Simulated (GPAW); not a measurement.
All by GPAW, PBE, RPA, without spin-orbit coupling, without spin polarisation; meshes and broadenings differ.

Problem. Order these by electronic dielectric constant ε∞ (mean of the axes), highest first.
A. AgCl (Fm-3m), 20.5 Å³ an atom
B. KCl (Fm-3m), 31.2 Å³ an atom
C. KBr (Fm-3m), 35.9 Å³ an atom
D. LiCl (Fm-3m), 16.9 Å³ an atom

Solution. A (4.92), D (2.73), C (2.36), B (2.17).

For reference: KCl, ε∞ = 2.17 along the first axis, strongest peak along the first axis at 8.00 eV; KBr, ε∞ = 2.36 along the first axis, strongest peak along the first axis at 7.20 eV; AgCl, ε∞ = 4.92 along the first axis, strongest peak along the first axis at 4.74 eV; LiCl, ε∞ = 2.73 along the first axis, strongest peak along the first axis at 8.69 eV.

Measured cost of this study's runs, whether or not they are used above (GPAW, PBE, 2 atoms), on shared hosts:

| run | formula | k-mesh | cutoff | local-field cutoff | hardware | runs | wall time |
| --- | --- | --- | --- | --- | --- | --- | --- |
| SCF | KCl | 6×6×6 | 500 eV | – | 1 thread of Arm Neoverse V1 | 1 | 6 s |
| states at fixed density | KCl | 10×10×10 | 500 eV | – | 1 thread of Arm Neoverse V1 | 1 | 1.9 min |
| dielectric function | KCl | 10×10×10 | 500 eV | 60 eV | 1 thread of Arm Neoverse V1 | 1 | 14 s |
| SCF | KBr | 6×6×6 | 450 eV | – | 1 thread of Arm Neoverse V2 | 1 | 4.6 s |
| states at fixed density | KBr | 16×16×16 | 450 eV | – | 1 thread of Arm Neoverse V2 | 1 | 3.9 min |
| states at fixed density | KBr | 8×8×8 | 450 eV | – | 1 thread of Arm Neoverse V2 | 1 | 55 s |
| dielectric function | KBr | 8×8×8 | 450 eV | 50 eV | 1 thread of Arm Neoverse V2 | 1 | 7.2 s |
| SCF | AgCl | 7×7×7 | 500 eV | – | 1 thread of Arm Neoverse V2 | 1 | 4.9 s |
| states at fixed density | AgCl | 11×11×11 | 500 eV | – | 1 thread of Arm Neoverse V2 | 1 | 42 s |
| dielectric function | AgCl | 11×11×11 | 500 eV | 50 eV | 1 thread of Arm Neoverse V2 | 1 | 7.6 s |
| SCF | LiCl | 8×8×8 | 500 eV | – | 1 thread of Intel Xeon 6975P-C (Granite Rapids) | 7 | 3 to 4.4 s each |
| states at fixed density | LiCl | 12×12×12 | 500 eV | – | 1 thread of Intel Xeon 6975P-C (Granite Rapids) | 7 | 13 to 20 s each |
| dielectric function | LiCl | 12×12×12 | 500 eV | 50 eV | 1 thread of Intel Xeon 6975P-C (Granite Rapids) | 1 | 3.5 s |

Each time is that of one step. Some steps read the files of earlier runs, which need not all be listed here.
